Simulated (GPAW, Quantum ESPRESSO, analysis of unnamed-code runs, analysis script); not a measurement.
# NaF (Fm-3m):V_F, transition levels from a 54-atom cell (GPAW)

Aim: transition levels and formation energies of V_F in NaF (Fm-3m), from a cell of 54 host atoms with 1 F taken out.

Program: GPAW 26.7.0. Level of theory: GPAW plane-wave PAW DFT, PBEsol. Results are calculated unless marked as measured.

## 1. The structure

The cell holds 53 atoms: 27 Na and 26 F. Cell: a = 9.824 Å, b = 9.824 Å, c = 9.824 Å, α = 60.0°, β = 60.0°, γ = 60.0°. It derives from NaF (space group Fm-3m). Nearest the centre at fractional (0.500, 0.500, 0.500): Na32 at 2.32 Å, Na28 at 2.32 Å, Na44 at 2.32 Å, Na34 at 2.32 Å, Na50 at 2.32 Å, Na46 at 2.32 Å, F45 at 3.27 Å, F39 at 3.27 Å.

As a file:

```xyz
53
Lattice="0.0000 6.9468 6.9468 6.9468 0.0000 6.9468 6.9468 6.9468 0.0000" Properties=species:S:1:pos:R:3 pbc="T T T"
Na    0.0000    0.0000    0.0000
F     2.3156    2.3156    2.3156
Na    2.3156    2.3156    0.0000
F     4.6312    4.6312    2.3156
Na    4.6312    4.6312    0.0000
F     6.9468    6.9468    2.3156
Na    2.3156    0.0000    2.3156
F     4.6312    2.3156    4.6312
Na    4.6312    2.3156    2.3156
F     6.9468    4.6312    4.6312
Na    6.9468    4.6312    2.3156
F     9.2624    6.9468    4.6312
Na    4.6312    0.0000    4.6312
F     6.9468    2.3156    6.9468
Na    6.9468    2.3156    4.6312
F     9.2624    4.6312    6.9468
Na    9.2624    4.6312    4.6312
F    11.5780    6.9468    6.9468
Na    0.0000    2.3156    2.3156
F     2.3156    4.6312    4.6312
Na    2.3156    4.6312    2.3156
F     4.6312    6.9468    4.6312
Na    4.6312    6.9468    2.3156
F     6.9468    9.2624    4.6312
Na    2.3156    2.3156    4.6312
F     4.6312    4.6312    6.9468
Na    4.6312    4.6312    4.6312
Na    6.9468    6.9468    4.6312
F     9.2624    9.2624    6.9468
Na    4.6312    2.3156    6.9468
F     6.9468    4.6312    9.2624
Na    6.9468    4.6312    6.9468
F     9.2624    6.9468    9.2624
Na    9.2624    6.9468    6.9468
F    11.5780    9.2624    9.2624
Na    0.0000    4.6312    4.6312
F     2.3156    6.9468    6.9468
Na    2.3156    6.9468    4.6312
F     4.6312    9.2624    6.9468
Na    4.6312    9.2624    4.6312
F     6.9468   11.5780    6.9468
Na    2.3156    4.6312    6.9468
F     4.6312    6.9468    9.2624
Na    4.6312    6.9468    6.9468
F     6.9468    9.2624    9.2624
Na    6.9468    9.2624    6.9468
F     9.2624   11.5780    9.2624
Na    4.6312    4.6312    9.2624
F     6.9468    6.9468   11.5780
Na    6.9468    6.9468    9.2624
F     9.2624    9.2624   11.5780
Na    9.2624    9.2624    9.2624
F    11.5780   11.5780   11.5780
```

The host's dielectric constants go in as inputs: 1.89 for the electrons alone, 5.05 with the ions, from a response run on this crystal (DFPT, PBEsol, ph.x of Quantum ESPRESSO) at that run's own cell.

The cell's shortest repeat is 9.8 Å.

## 2. GPAW: the charge states

Each charge needs its own total energy at its own relaxed structure. GPAW starts from the structures that Quantum ESPRESSO relaxed in the same cell. A uniform background keeps charged cells neutral.

Method: GPAW plane-wave PAW DFT, PBEsol. One state in full; the table below says how the others differ.

Input file run.py:

```python
import numpy as np
from ase.io import read, write
from ase.parallel import parprint, world
from gpaw import GPAW, PW
from gpaw import setup_paths
from ase.optimize import BFGS

setup_paths.insert(0, '.')
atoms = read('POSCAR')
calc = GPAW(mode=PW(550),
            xc='PBEsol',
            kpts=[[0.25, 0.25, 0.25]],
            charge=-1,
            occupations={'name': 'fermi-dirac', 'width': 0.001},
            nbands=194,
            convergence={'density': 1e-05, 'forces': 0.001},
            maxiter=150,
            symmetry='off',
            txt='gpaw.txt')
atoms.calc = calc
opt = BFGS(atoms, trajectory='relax.traj', logfile='-')
done = opt.run(fmax=0.02, steps=80)
parprint('Converged:', done)
energy = atoms.get_potential_energy()
forces = atoms.get_forces()
parprint(f'Energy: {energy:.6f} eV, largest force {np.linalg.norm(forces, axis=1).max():.4f} eV/A')
calc.write('gs.gpw')
write('final.xyz', atoms)
for s in range(calc.get_number_of_spins()):
    parprint('Levels (eV), spin', s, calc.get_eigenvalues(kpt=0, spin=s)[-16:].round(3))
field = calc.get_electrostatic_potential()
if world.rank == 0:
    np.save('potential.npy', field)
field = calc.get_pseudo_density()
if world.rank == 0:
    np.save('density.npy', field)
```

Input file POSCAR:

```
Na F  Na F  Na F  Na F  Na F  Na F  Na F  Na F  Na F  Na F  Na F  Na F  Na F  Na F  Na F  Na F  Na F  Na F  Na F  Na F  Na F  Na F  Na F  Na F  Na F  Na F 
 1.0000000000000000
     0.0000000000000000    6.9468073924298608    6.9468073924298608
     6.9468073924298608    0.0000000000000000    6.9468073924298608
     6.9468073924298608    6.9468073924298608    0.0000000000000000
 Na  F   Na  F   Na  F   Na  F   Na  F   Na  F   Na  F   Na  F   Na  F   Na  F   Na  F   Na  F   Na  F   Na  F   Na  F   Na  F   Na  F   Na  F   Na  F   Na  F   Na  F   Na  F   Na  F   Na  F   Na  F   Na  F  
   1   1   1   1   1   1   1   1   1   1   1   1   1   1   1   1   1   1   1   1   1   1   1   1   1   1   2   1   1   1   1   1   1   1   1   1   1   1   1   1   1   1   1   1   1   1   1   1   1   1   1   1
Direct
  0.0003727781408886 -0.0003528730209422 -0.0000783878117741
  0.1667455365897698  0.1659906314266172  0.1668948364728479
[... 7 atom lines left out ...]
  0.1618124870577977  0.4997119262241885  0.4997251641764635
[... 1 atom line left out ...]
  0.1623963548302499  0.4991493750978951  0.8385294023085633
[... 3 atom lines left out ...]
  0.1618086291597756  0.8372708259851265  0.5010353064671001
[... 11 atom lines left out ...]
  0.3334793363335763  0.3314454991445130  0.6675399165426784
[... 2 atom lines left out ...]
  0.4997718578586292  0.8377562192269340  0.1620397188434938
  0.3323201695236944  0.6668273384921378  0.3330624106937469
  0.5000190967482228  0.8378050349987736  0.5001372383243954
  0.3331243286762697  0.6662724627739025  0.6683232436470600
[... 9 atom lines left out ...]
  0.6685037358713370  0.3318592467605986  0.3318033393232344
  0.8385529432152825  0.5002915280296460  0.4989898764633965
  0.6686901250044452  0.3314944363673319  0.6675645416301101
[... 3 atom lines left out ...]
  0.6676033801025560  0.6669389983545252  0.3318391709580030
[... 2 atom lines left out ...]
  0.8335635011782602  0.8327715342500485  0.8337882583970417
```

Run with:

```sh
$ gpaw-setup -f PBEsol F Na
$ OMP_NUM_THREADS=1 mpirun -n 4 gpaw python run.py > stdout
```

The program printed:

```text
[shortened: banners, details of potentials and solvers, and blank lines are left out]
Input parameters:
  mode=PW(ecut=550.0),
  charge=-1,
  convergence={'density': 1e-05, 'forces': 0.001},
  kpts=KPoints(kpts=array([[0.25, 0.25, 0.25]])),
  maxiter=150,
  nbands=194,
  occupations=Occupations(name='fermi-dirac', width=0.001),
  symmetry=Symmetry(point_group=False, time_reversal=False),
  xc=XC(name='PBEsol')
Atoms  # Å, Bohr magnetons
|    | symbol |         x |         y |         z |    initial magnetic moments |
|  0 |     Na | -0.002996 |  0.002045 |  0.000138 | ( 0.0000,  0.0000,  0.0000) |
[...]
Unit cell  # Å
| periodic |        x |        y |        z |  lengths |    angles |
|      yes | 0.000000 | 6.946807 | 6.946807 | 9.824269 | 60.000000 |
|      yes | 6.946807 | 0.000000 | 6.946807 | 9.824269 | 60.000000 |
|      yes | 6.946807 | 6.946807 | 0.000000 | 9.824269 | 60.000000 |
Number of symmetries: 1
|   | kind |            matrix            |
| 0 |  E   |  1, 0, 0,  0, 1, 0,  0, 0, 1 |
BZ-sampling:
  Number of BZ points: 1
  Number of IBZ points: 1
K-points  # in reciprocal-cell coordinates
|   |                                coordinates |     weight |
| 0 | (  0.25000000,   0.25000000,   0.25000000) | 1.00000000 |
Plane wave coefficients: 19648
Cutoff: 550.0 eV
Spin-components: 1 (collinear spins)
Bands:           194
Projectors:      265
Spin-degeneracy: 2
Datatype:        complex128
Density:
  Valence electrons: 371.0
  Components: 1
  Grid points: [54 54 54]
  Charge: -1.0  # |e|
Potential:
  Grid points: [54 54 54]
species:
  Na:
    valence: 7
[...]
|iter:  11| | -222.178014c| -7.72c| -5.32c|      |
|iter:  12| | -222.178014c| -8.45c| -6.00c|-3.96c|
Converged in 12 steps
[...]
Energy contributions relative to reference atoms: (reference = -189371.869829)
Energy contributions:
  Kinetic:         330.343667
  Coulomb:        -302.795447
  Zero:              5.124903
  External:          0.000000
  Xc:             -254.851137
  Entropy:          -0.000000
[...]
Free energy:    -222.178014
  Extrapolated:   -222.178014
[...]
Fermi level: 4.163
[...]
| band index |      eig [eV] | occ [0-2] |
|          0 |       -21.596 |     2.000 |
[...]
Gap: 1.502 eV
[...]
Forces  # eV/Ang
|        x |        y |        z |
| -0.00311 |  0.00459 | -0.00122 |  # Na   0
[...]
SCF iterations
|iter     | |      energy | eigst |  dens |force |
|iter:   1| | -222.178132c| -6.26 |       |      |
|iter:   2| | -222.178131c| -7.47c| -4.71 |      |
|iter:   3| | -222.178129c| -7.63c| -4.76 |      |
|iter:   4| | -222.178129c| -8.06c| -5.21c|-2.70 |
|iter:   5| | -222.178129c| -8.18c| -5.49c|-2.58 |
|iter:   6| | -222.178129c| -8.56c| -6.00c|-3.65c|
Converged in 6 steps
[...]
Energy contributions relative to reference atoms: (reference = -189371.869829)
Energy contributions:
  Kinetic:         330.343229
  Coulomb:        -302.793638
  Zero:              5.124960
  External:          0.000000
  Xc:             -254.852679
  Entropy:          -0.000000
[...]
Free energy:    -222.178129
  Extrapolated:   -222.178129
[...]
Fermi level: 4.163
[...]
| band index |      eig [eV] | occ [0-2] |
|          0 |       -21.595 |     2.000 |
[...]
Gap: 1.503 eV
[...]
Forces  # eV/Ang
|        x |        y |        z |
| -0.00289 |  0.00407 | -0.00118 |  # Na   0
[key lines of the parts left out:]
dipole moment: (44.617060, -32.707678, -19.936737)  # |e|*Ang
```

Elapsed: 82 s, on 4 MPI ranks of Arm Neoverse V2, shared host; peak memory 1.7 GiB.

The runs, on 4 MPI ranks of Arm Neoverse V2, shared host:

| charge | moment held (μB) | k-points | occupations | outcome | force calls | largest force component (eV/Å) | time |
| --- | --- | --- | --- | --- | --- | --- | --- |
| −1 | no spin | one point at (¼, ¼, ¼) | 0.001 eV wide | converged | 2 | 0.018 | 82 s |
| +1 | no spin | one point at (¼, ¼, ¼) | 0.001 eV wide | converged | 1 | 0.010 | 56 s |
| 0 | 1 | one point at (¼, ¼, ¼) | 0.001 eV wide | converged | 1 | 0.016 | 1.9 min |

## 3. Corrections and levels

A charged cell interacts with its periodic copies and the background. The energy of a point charge, screened by the host's static dielectric constant, removes the leading part. The potential at far atoms (Gaussian weight of 0.7 Å), less the host's and less the model's, gives a shift, which enters times the charge.

The host is the defect-free supercell at the same k-points; band edges come from the unit cell, dense mesh. Chemical potentials: F (F2 molecule) and Na (bcc), in the same program.

GPAW, by state, in eV:

| charge | moment (μB) | energy over the host, electrons at the valence top | point-charge term | shift at far sites | its spread | correction |
| --- | --- | --- | --- | --- | --- | --- |
| −1 | 0 | 13.769 | 0.470 | 0.017 | 0.019 | 0.453 |
| +1 | 0 | 2.990 | 0.470 | -0.113 | 0.043 | 0.357 |
| 0 | 1 | 8.122 | 0.000 | -0.071 | 0.010 | 0.000 |

Potentials at atomic sites for charge −1, some of the atoms:

| atom | distance from the model charge, at the starting site (Å) | potential less the host's (eV) | point-charge model (eV) |
| --- | --- | --- | --- |
| Na50 | 2.324 | 0.092 | 0.333 |
| Na28 | 2.328 | 0.091 | 0.331 |
| F16 | 3.318 | -0.048 | 0.019 |
| F12 | 3.321 | -0.045 | 0.019 |
| F22 | 3.325 | -0.062 | 0.018 |
| F26 | 3.328 | -0.058 | 0.018 |
| Na21 | 3.996 | -0.087 | -0.083 |
| Na27 | 4.001 | -0.099 | -0.084 |
| Na9 | 4.006 | -0.086 | -0.084 |
| F49 | 4.644 | -0.231 | -0.159 |
| F37 | 4.652 | -0.230 | -0.160 |
| Na36 | 5.173 | -0.142 | -0.149 |
| Na13 | 5.175 | -0.137 | -0.149 |
| Na11 | 5.176 | -0.147 | -0.149 |
| Na15 | 5.179 | -0.147 | -0.149 |
| F35 | 5.667 | -0.120 | -0.159 |
| F20 | 5.668 | -0.128 | -0.159 |
| F53 | 5.669 | -0.114 | -0.159 |

Levels between the charges obtained, the lowest state of each, in eV from the valence top:

| level | corrected | uncorrected |
| --- | --- | --- |
| (+1/0) | 4.775 | 5.132 |
| (0/−1) | 6.100 | 5.647 |

Limit set by the element alone; other compounds of these elements are not counted. Chemical potentials from the elements' reference states: F 0.00 eV, Na -5.39 eV. Formation energy by charge state (F-rich; gap 6.19 eV):

| charge | at valence top (eV) | at conduction bottom (eV) | correction included (eV) |
| --- | --- | --- | --- |
| +1 | 1.48 | 7.67 | 0.36 |
| 0 | 6.25 | 6.25 | 0.00 |
| −1 | 12.35 | 6.16 | 0.45 |

Fermi level (eV), lowest formation energy (eV) and a bar from the least value:
```
     0.00       1.48 
     0.56       2.04 ####
     1.12       2.60 #######
     1.69       3.16 ###########
     2.25       3.72 ##############
     2.81       4.29 ##################
     3.38       4.85 #####################
     3.94       5.42 #########################
     4.50       5.98 ############################
     5.07       6.25 ##############################
     5.63       6.25 ##############################
     6.19       6.16 #############################
```

Limit set by the element alone; other compounds of these elements are not counted. Chemical potentials from the elements' reference states: Na 0.00 eV, F -5.39 eV. Formation energy by charge state (Na-rich; gap 6.19 eV):

| charge | at valence top (eV) | at conduction bottom (eV) | correction included (eV) |
| --- | --- | --- | --- |
| +1 | -3.91 | 2.28 | 0.36 |
| 0 | 0.86 | 0.86 | 0.00 |
| −1 | 6.96 | 0.77 | 0.45 |

```json
{"Fermi level (eV)": "0.00", "lowest formation energy (eV)": "-3.91"}
{"Fermi level (eV)": "0.56", "lowest formation energy (eV)": "-3.35"}
{"Fermi level (eV)": "1.12", "lowest formation energy (eV)": "-2.79"}
{"Fermi level (eV)": "1.69", "lowest formation energy (eV)": "-2.22"}
{"Fermi level (eV)": "2.25", "lowest formation energy (eV)": "-1.66"}
{"Fermi level (eV)": "2.81", "lowest formation energy (eV)": "-1.10"}
{"Fermi level (eV)": "3.38", "lowest formation energy (eV)": "-0.53"}
{"Fermi level (eV)": "3.94", "lowest formation energy (eV)": "0.03"}
{"Fermi level (eV)": "4.50", "lowest formation energy (eV)": "0.59"}
{"Fermi level (eV)": "5.07", "lowest formation energy (eV)": "0.86"}
{"Fermi level (eV)": "5.63", "lowest formation energy (eV)": "0.86"}
{"Fermi level (eV)": "6.19", "lowest formation energy (eV)": "0.77"}
```

## 4. Summary of results

| Item | Value |
| --- | --- |
| gap of the host | 6.19 eV |
| level (plus 1/0) | 4.78 eV above the valence top |
| formation energy at charge plus 1, Fermi level at the valence top, the exchanged atoms from their elements | 1.48 eV |
| formation energy at charge 0, Fermi level at the valence top, the exchanged atoms from their elements | 6.25 eV |
| formation energy at charge minus 1, Fermi level at the valence top, the exchanged atoms from their elements | 12.35 eV |

In words: With GPAW, V_F has (+1/0) at 4.78 eV above the valence top and, in doubt (see the remarks), (0/−1) at 6.10 eV, in a gap of 6.19 eV (charges −1 to +1 were run). The largest correction, 0.453 eV at charge −1, is 0.470 eV from the point charge and -0.017 eV from the shift. (0/−1) lies within 0.15 eV of a band edge, inside the error of the method. Under Na-rich conditions the lowest formation energy of the charges run is negative for Fermi levels from 0.00 to 3.91 eV. The elemental reference is the F2 molecule, taken at 0 K, with no correction of the binding and no zero-point energy. Limits: one k-point off the zone centre stands for the whole zone; PBEsol makes the gap too small and tends to spread out bound carriers.

[Logs are printed without paths, hosts, clocks, repeated set-up lines and the standing remarks that a program may print on its own settings, such as how far it seeks lower states.]

[Hosts, paths, dates, database ids (printed as entryN), source tags and the programs' standing remarks are cut or masked in the printed files.]

[Where a table of states has a column of steps, it counts the stored structures, which are thinned; the runs took as many ionic steps or more.]

[For some hosts the program warned that the k-mesh of the response run may be too coarse for force constants and the static dielectric constant; such warnings are not shown here.]

[This study's Quantum ESPRESSO runs used version 7.5.]
